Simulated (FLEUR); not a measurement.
# MnGe: parallel and opposed starts, part 2 of 3

Aim: find out whether MnGe carries moments, and which collinear order costs least.

FLEUR MaX-R8.1; PBE; all-electron FLAPW, Dirac cores, scalar-relativistic bands.

So far. Step 2 (Order 1, typed as ferro ++++): After 25 cycles the largest moment stands at 2.13 μB.

**3. Order 2, typed as antiferro ++--**

Reversing part of the moments tests the sign of the couplings between them.

Input file inp.xml:

```
<?xml version="1.0" encoding="UTF-8" standalone="no"?>
<fleurInput fleurInputVersion="0.39">
   <comment>
      MnGe
   </comment>
   <calculationSetup>
      <cutoffs Kmax="3.69" Gmax="11.1" GmaxXC="11.1" numbands="0"/>
      <scfLoop itmax="90" minDistance="0.00002" maxIterBroyd="15" imix="Anderson" alpha="0.05" precondParam="0.0" spinf="2.0" sdNocoIR="T"/>
      <coreElectrons ctail="T" frcor="F" kcrel="0" coretail_lmax="0"/>
      <xcFunctional name="pbe" relativisticCorrections="F"/>
      <magnetism jspins="2"/>
      <soc l_soc="F" theta="0.0" phi="0.0" spav="F"/>
      <expertModes spex="0" secvar="F"/>
      <geometryOptimization l_f="F" forcealpha="1.0" forcemix="BFGS" epsdisp="0.00001" epsforce="0.00001"/>
      <ldaU l_linMix="F" mixParam="0.05" spinf="1.0"/>
   </calculationSetup>
   <cell>
      <bzIntegration valenceElectrons="116.0" mode="hist" fermiSmearingEnergy="0.00183747">
         <kPointListSelection listName="default-1"/>
         <xi:include xmlns:xi="http://www.w3.org/2001/XInclude" href="kpts.xml"> </xi:include>
      </bzIntegration>
      <xi:include xmlns:xi="http://www.w3.org/2001/XInclude" href="sym.xml"> </xi:include>
      <bulkLattice scale="1.0">
         <bravaisMatrix>
            <row-1>    8.9289617212969397     0.0000000000000000     0.0000000000000000</row-1>
            <row-2>    0.0000000000000000     8.9289617212969397     0.0000000000000000</row-2>
            <row-3>    0.0000000000000000     0.0000000000000000     8.9289617212969397</row-3>
         </bravaisMatrix>
      </bulkLattice>
   </cell>
   <atomSpecies>
      <species name="Manganese 3.501" element="Mn" atomicNumber="25">
         <mtSphere radius="2.22" gridPoints="735" logIncrement="0.016"/>
         <atomicCutoffs lmax="8" lnonsphr="6"/>
         <electronConfig flipSpins="F">
            <coreConfig>(1s1/2) (2s1/2) (2p1/2) (2p3/2)</coreConfig>
            <valenceConfig>(3s1/2) (3p1/2) (3p3/2) (4s1/2) (3d3/2) (3d5/2)</valenceConfig>
            <stateOccupation state="(3d3/2)" spinUp="1.2505" spinDown="0.7495"/>
            <stateOccupation state="(3d5/2)" spinUp="3.0" spinDown="0.0"/>
         </electronConfig>
         <energyParameters s="4" p="4" d="3" f="4"/>
         <lo type="SCLO" l="0" n="3" eDeriv="0"/>
         <lo type="SCLO" l="1" n="3" eDeriv="0"/>
      </species>
      <species name="Manganese -3.501" element="Mn" atomicNumber="25">
         <mtSphere radius="2.22" gridPoints="735" logIncrement="0.016"/>
         <atomicCutoffs lmax="8" lnonsphr="6"/>
         <electronConfig flipSpins="F">
            <coreConfig>(1s1/2) (2s1/2) (2p1/2) (2p3/2)</coreConfig>
            <valenceConfig>(3s1/2) (3p1/2) (3p3/2) (4s1/2) (3d3/2) (3d5/2)</valenceConfig>
            <stateOccupation state="(3d3/2)" spinUp="0.7495" spinDown="1.2505"/>
            <stateOccupation state="(3d5/2)" spinUp="0.0" spinDown="3.0"/>
         </electronConfig>
         <energyParameters s="4" p="4" d="3" f="4"/>
         <lo type="SCLO" l="0" n="3" eDeriv="0"/>
         <lo type="SCLO" l="1" n="3" eDeriv="0"/>
      </species>
      <species name="Germanium (Ge)" element="Ge" atomicNumber="32">
         <mtSphere radius="2.22" gridPoints="735" logIncrement="0.017"/>
         <atomicCutoffs lmax="8" lnonsphr="6"/>
         <electronConfig flipSpins="F">
            <coreConfig>(1s1/2) (2s1/2) (2p1/2) (2p3/2) (3s1/2) (3p1/2) (3p3/2)</coreConfig>
            <valenceConfig>(4s1/2) (3d3/2) (3d5/2) (4p1/2) (4p3/2)</valenceConfig>
            <stateOccupation state="(4p1/2)" spinUp="0.333333" spinDown="0.333333"/>
            <stateOccupation state="(4p3/2)" spinUp="0.666667" spinDown="0.666667"/>
         </electronConfig>
         <energyParameters s="4" p="4" d="3" f="4"/>
      </species>
   </atomSpecies>
   <atomGroups>
      <atomGroup species="Manganese 3.501">
         <relPos label="                   1">-.3628881800 .1371118200 .3628881800</relPos>
         <relPos label="                   2">.1371118200 .3628881800 -.3628881800</relPos>
         <force calculate="T" relaxXYZ="TTT"/>
      </atomGroup>
      <atomGroup species="Manganese -3.501">
         <relPos label="                   3">.3628881800 -.3628881800 .1371118200</relPos>
         <relPos label="                   4">-.1371118200 -.1371118200 -.1371118200</relPos>
         <force calculate="T" relaxXYZ="TTT"/>
      </atomGroup>
      <atomGroup species="Germanium (Ge)">
         <relPos label="                   5">.3423633700 -.1576366300 -.3423633700</relPos>
         <relPos label="                   6">-.1576366300 -.3423633700 .3423633700</relPos>
         <force calculate="T" relaxXYZ="TTT"/>
      </atomGroup>
      <atomGroup species="Germanium (Ge)">
         <relPos label="                   7">-.3423633700 .3423633700 -.1576366300</relPos>
         <relPos label="                   8">.1576366300 .1576366300 .1576366300</relPos>
         <force calculate="T" relaxXYZ="TTT"/>
      </atomGroup>
   </atomGroups>
   <output dos="F" band="F" slice="F">
      <bandDOS minEnergy="-.5*Htr" maxEnergy="0.5*Htr" sigma="0.015" storeEVData="T"/>
      <plotting iplot="0" polar="F">
         <plot TwoD="T" vec1="  1.0  0.0  0.0" vec2="  0.0  1.0  0.0" vec3="  0.0  0.0  1.0" zero="  0.0  0.0  0.0" file="plot"/>
      </plotting>
      <moessbauerParams electricFieldGradient="F" isomerShift="F" coreHyperfine="F" valenceHyperfine="F"/>
   </output>
</fleurInput>
```

Input file crystal.txt:

```
MnGe
&input film=F cartesian=F /
4.72500306000  0.00000000000  0.00000000000
0.00000000000  4.72500306000  0.00000000000
0.00000000000  0.00000000000  4.72500306000
1.8897261246
1.0 1.0 1.0

8
25 0.63711182000  0.13711182000  0.36288818000 : 3.501
25 0.13711182000  0.36288818000  0.63711182000 : 3.501
25 0.36288818000  0.63711182000  0.13711182000 : -3.501
25 0.86288818000  0.86288818000  0.86288818000 : -3.501
32 0.34236337000  0.84236337000  0.65763663000
32 0.84236337000  0.65763663000  0.34236337000
32 0.65763663000  0.34236337000  0.84236337000
32 0.15763663000  0.15763663000  0.15763663000

&kpt div1=8 div2=8 div3=8 gamma=T /
```

The run is started by

```console
OMP_NUM_THREADS=1 inpgen -f crystal.txt > inpgen.log  # inp.xml is then edited as shown
OMP_NUM_THREADS=1 mpirun -n 4 fleur_MPI > fleur.log
```

Log:

```text
[banner, memory and clock lines left out]
Welcome to FLEUR        (www.flapw.de)
      MaX-Release 8.1          (www.max-centre.eu)

 ========== k-point set info ==========
 Selected k-point list: default-1
 k-point list type: mesh
 0 x 0 x 0
 Number of k points: 172

 ------------Calculation Setup---------------------------
 Number of PE/node        :            4
 Number of OMP-threads    :            1
 k-points in parallel     :            4
 pe's per k-point         :            1
 No of k-point loops      :           43
 Eigenvalue solver        :       lapack
 Number of basis functions:          672
 Approximate size of matrices (H+S) per k-point:         0.013 GB
 Iteration:     1   Distance:      15.24853988 me/bohr^3
 Iteration:     2   Distance:      14.81722986 me/bohr^3
 Iteration:     3   Distance:      12.89748203 me/bohr^3
 Iteration:     4   Distance:       5.51236997 me/bohr^3
 Iteration:     5   Distance:       6.66864502 me/bohr^3
 Iteration:     6   Distance:       3.65813257 me/bohr^3
 Iteration:     7   Distance:       3.90479941 me/bohr^3
 Iteration:     8   Distance:       2.28524223 me/bohr^3
 Iteration:     9   Distance:       2.18788019 me/bohr^3
 Iteration:    10   Distance:       1.07885550 me/bohr^3
[... 17 iterations left out ...]
 Iteration:    28   Distance:       0.00024552 me/bohr^3
 Iteration:    29   Distance:       0.00018052 me/bohr^3
 Iteration:    30   Distance:       0.00017474 me/bohr^3
 Iteration:    31   Distance:       0.00017010 me/bohr^3
 Iteration:    32   Distance:       0.00010641 me/bohr^3
 Iteration:    33   Distance:       0.00005069 me/bohr^3
 Iteration:    34   Distance:       0.00003488 me/bohr^3
 Iteration:    35   Distance:       0.00002874 me/bohr^3
 Iteration:    36   Distance:       0.00002085 me/bohr^3
 Iteration:    37   Distance:       0.00001680 me/bohr^3

 ********************************************************************
 Run finished successfully
 Stop message:
   all done
 ********************************************************************

--- out.xml (last complete iteration) ---
<iteration numberForCurrentRun="   37" overallNumber="   37">
         [... left out ...]
         <bandgap value="0.0000015543" units="eV"/>
         <sumValenceSingleParticleEnergies value="-61.0479196930" units="Htr"/>
         <FermiEnergy value="0.4051777168" units="Htr"/>
         <valenceDensity>
            <mtCharges spin="1">
               <mtCharge atomType="1" total="7.7287876" s="1.1286789" p="3.1367775" d="3.4542508" f="0.0077888"/>
               <mtCharge atomType="2" total="5.8791682" s="1.1136761" p="3.1229475" d="1.6333640" f="0.0078369"/>
               <mtCharge atomType="3" total="6.1087035" s="0.5247319" p="0.5731463" d="4.9983222" f="0.0103111"/>
               <mtCharge atomType="4" total="6.1047324" s="0.5294938" p="0.5629906" d="4.9992900" f="0.0107151"/>
            </mtCharges>
            <mtCharges spin="2">
               <mtCharge atomType="1" total="5.8791618" s="1.1136760" p="3.1229475" d="1.6333578" f="0.0078369"/>
               <mtCharge atomType="2" total="7.7287817" s="1.1286788" p="3.1367773" d="3.4542452" f="0.0077889"/>
               <mtCharge atomType="3" total="6.1047325" s="0.5294934" p="0.5629911" d="4.9992900" f="0.0107151"/>
               <mtCharge atomType="4" total="6.1087041" s="0.5247322" p="0.5731466" d="4.9983222" f="0.0103111"/>
            </mtCharges>
            <spinDependentCharge spin="1" total="58.0000128" interstitial="6.3572292" mtSpheres="51.6427835"/>
            <spinDependentCharge spin="2" total="57.9999872" interstitial="6.3572270" mtSpheres="51.6427602"/>
            <totalCharge value="116.0000000000"/>
         </valenceDensity>
         [... left out ...]
         <magneticMomentsInMTSpheres units="muBohr">
            <globalMagMoment atomType="1" vec="0.00000   0.00000   1.84963"/>
            <localMagMoment atomType="1" vec="0.00000   0.00000   1.84963"/>
            <globalMagMoment atomType="2" vec="0.00000   0.00000  -1.84961"/>
            <localMagMoment atomType="2" vec="0.00000   0.00000  -1.84961"/>
            <globalMagMoment atomType="3" vec="0.00000   0.00000   0.00397"/>
            <localMagMoment atomType="3" vec="0.00000   0.00000   0.00397"/>
            <globalMagMoment atomType="4" vec="0.00000   0.00000  -0.00397"/>
            <localMagMoment atomType="4" vec="0.00000   0.00000  -0.00397"/>
         </magneticMomentsInMTSpheres>
         [... left out ...]
         <totalEnergy value="   -13030.9543274515" units="Htr">
            <sumOfEigenvalues value="    -7491.4267282565">
               <coreElectrons value="-7430.3788085634"/>
               <valenceElectrons value="-61.0479196930"/>
            </sumOfEigenvalues>
            <densityCoulombPotentialIntegral value="-20071.5454927351"/>
            <densityEffectivePotentialIntegral value="-20758.4249643643"/>
            <chargeDenXCDenIntegral value="-528.5772572423"/>
            <FockExchangeEnergyValence value="0.0000000000"/>
            <FockExchangeEnergyCore value="0.0000000000"/>
         [... left out ...]
            <tkbTimesEntropy value="0.0022314658"/>
            <freeEnergy value="-13030.9565589173"/>
            <extrapolationTo0K value="-13030.9554431844"/>
         </totalEnergy>
         <densityConvergence units="me/bohr^3">
            <chargeDensity spin="1" distance="0.0000086610"/>
            <chargeDensity spin="2" distance="0.0000092270"/>
            <overallChargeDensity distance="0.0000061815"/>
            <spinDensity distance="0.0000167955"/>
         </densityConvergence>
      </iteration>
```

The job ended after 14 min (4 MPI ranks of Intel Xeon 6975P-C (Granite Rapids), shared host; peak memory 0.97 GiB).

Spin moment in the muffin-tin sphere by atom:

| atom | spin moment in the muffin-tin sphere (μB) |
| --- | --- |
| Mn1 | 1.85 |
| Mn2 | 1.85 |
| Mn3 | -1.85 |
| Mn4 | -1.85 |
| Ge5 | 0.00 |
| Ge6 | 0.00 |
| Ge7 | 0.00 |
| Ge8 | 0.00 |

Numbers from this step:

```yaml
free_energy: -354590.3921 eV
program_s_band_gap_on_this_mesh_in_a_metal_only_a_level_spacing: 1.55e-6 eV
magnetization: 0 μB
final_state: antiferromagnetic
```

It lies 103 meV a seeded atom over the first start, and its largest moment is 1.85 μB against 2.13 μB.

**4. Start 3: ferri +++-**

Another pattern of signs weighs the neighbour shells otherwise.

inp.xml, as its differences from that of step 3:

```diff
@@ -73,2 +73,3 @@
          <relPos label="                   2">.1371118200 .3628881800 -.3628881800</relPos>
+         <relPos label="                   3">.3628881800 -.3628881800 .1371118200</relPos>
          <force calculate="T" relaxXYZ="TTT"/>
@@ -76,3 +77,2 @@
       <atomGroup species="Manganese -3.501">
-         <relPos label="                   3">.3628881800 -.3628881800 .1371118200</relPos>
          <relPos label="                   4">-.1371118200 -.1371118200 -.1371118200</relPos>
@@ -83,2 +83,3 @@
          <relPos label="                   6">-.1576366300 -.3423633700 .3423633700</relPos>
+         <relPos label="                   7">-.3423633700 .3423633700 -.1576366300</relPos>
          <force calculate="T" relaxXYZ="TTT"/>
@@ -86,3 +87,2 @@
       <atomGroup species="Germanium (Ge)">
-         <relPos label="                   7">-.3423633700 .3423633700 -.1576366300</relPos>
          <relPos label="                   8">.1576366300 .1576366300 .1576366300</relPos>
```

crystal.txt, as its differences from that of step 3:

```diff
@@ -11,3 +11,3 @@
 25 0.13711182000  0.36288818000  0.63711182000 : 3.501
-25 0.36288818000  0.63711182000  0.13711182000 : -3.501
+25 0.36288818000  0.63711182000  0.13711182000 : 3.501
 25 0.86288818000  0.86288818000  0.86288818000 : -3.501
```

Log:

```text
[banner, memory and clock lines left out]
Welcome to FLEUR        (www.flapw.de)
      MaX-Release 8.1          (www.max-centre.eu)

 ========== k-point set info ==========
 Selected k-point list: default-1
 k-point list type: mesh
 0 x 0 x 0
 Number of k points: 92

 [... set-up left out ...]
 Iteration:     1   Distance:      14.44273116 me/bohr^3
 Iteration:     2   Distance:      14.02045876 me/bohr^3
 Iteration:     3   Distance:      12.28733431 me/bohr^3
 Iteration:     4   Distance:       6.80758010 me/bohr^3
 Iteration:     5   Distance:       5.35950527 me/bohr^3
[...]
<sumOfEigenvalues value="    -7491.4209166180">
               <coreElectrons value="-7430.3645195518"/>
               <valenceElectrons value="-61.0563970661"/>
            </sumOfEigenvalues>
         [... left out ...]
            <freeEnergy value="-13030.9588123607"/>
            <extrapolationTo0K value="-13030.9577847978"/>
         </totalEnergy>
         <densityConvergence units="me/bohr^3">
            <chargeDensity spin="1" distance="0.5536931773"/>
            <chargeDensity spin="2" distance="0.6976409774"/>
            <overallChargeDensity distance="0.4095984306"/>
            <spinDensity distance="1.1911285663"/>
         </densityConvergence>
      </iteration>
```

Wall time 19 min (4 MPI ranks); peak memory 0.74 GiB.

The run stopped without converging, so none of its numbers is a property of the system.

After 90 cycles the density distance stands at 1.2 me/bohr³, above the threshold of 2e-05.

(Part 2 of 3 ends here.)

[Logs and program files are shortened in this print: banners, set-up blocks, solver, clock and traceback lines can be left out without a mark of their own.]

[Logs are printed without paths, hosts, clocks, repeated set-up lines and the standing remarks that a program may print on its own settings, such as how far it seeks lower states.]

[Hosts, paths, dates, database ids (printed as entryN), source tags and the programs' standing remarks are cut or masked in the printed files.]

[Where a cell is said to come from a database of computed structures, the database is the Materials Project.]
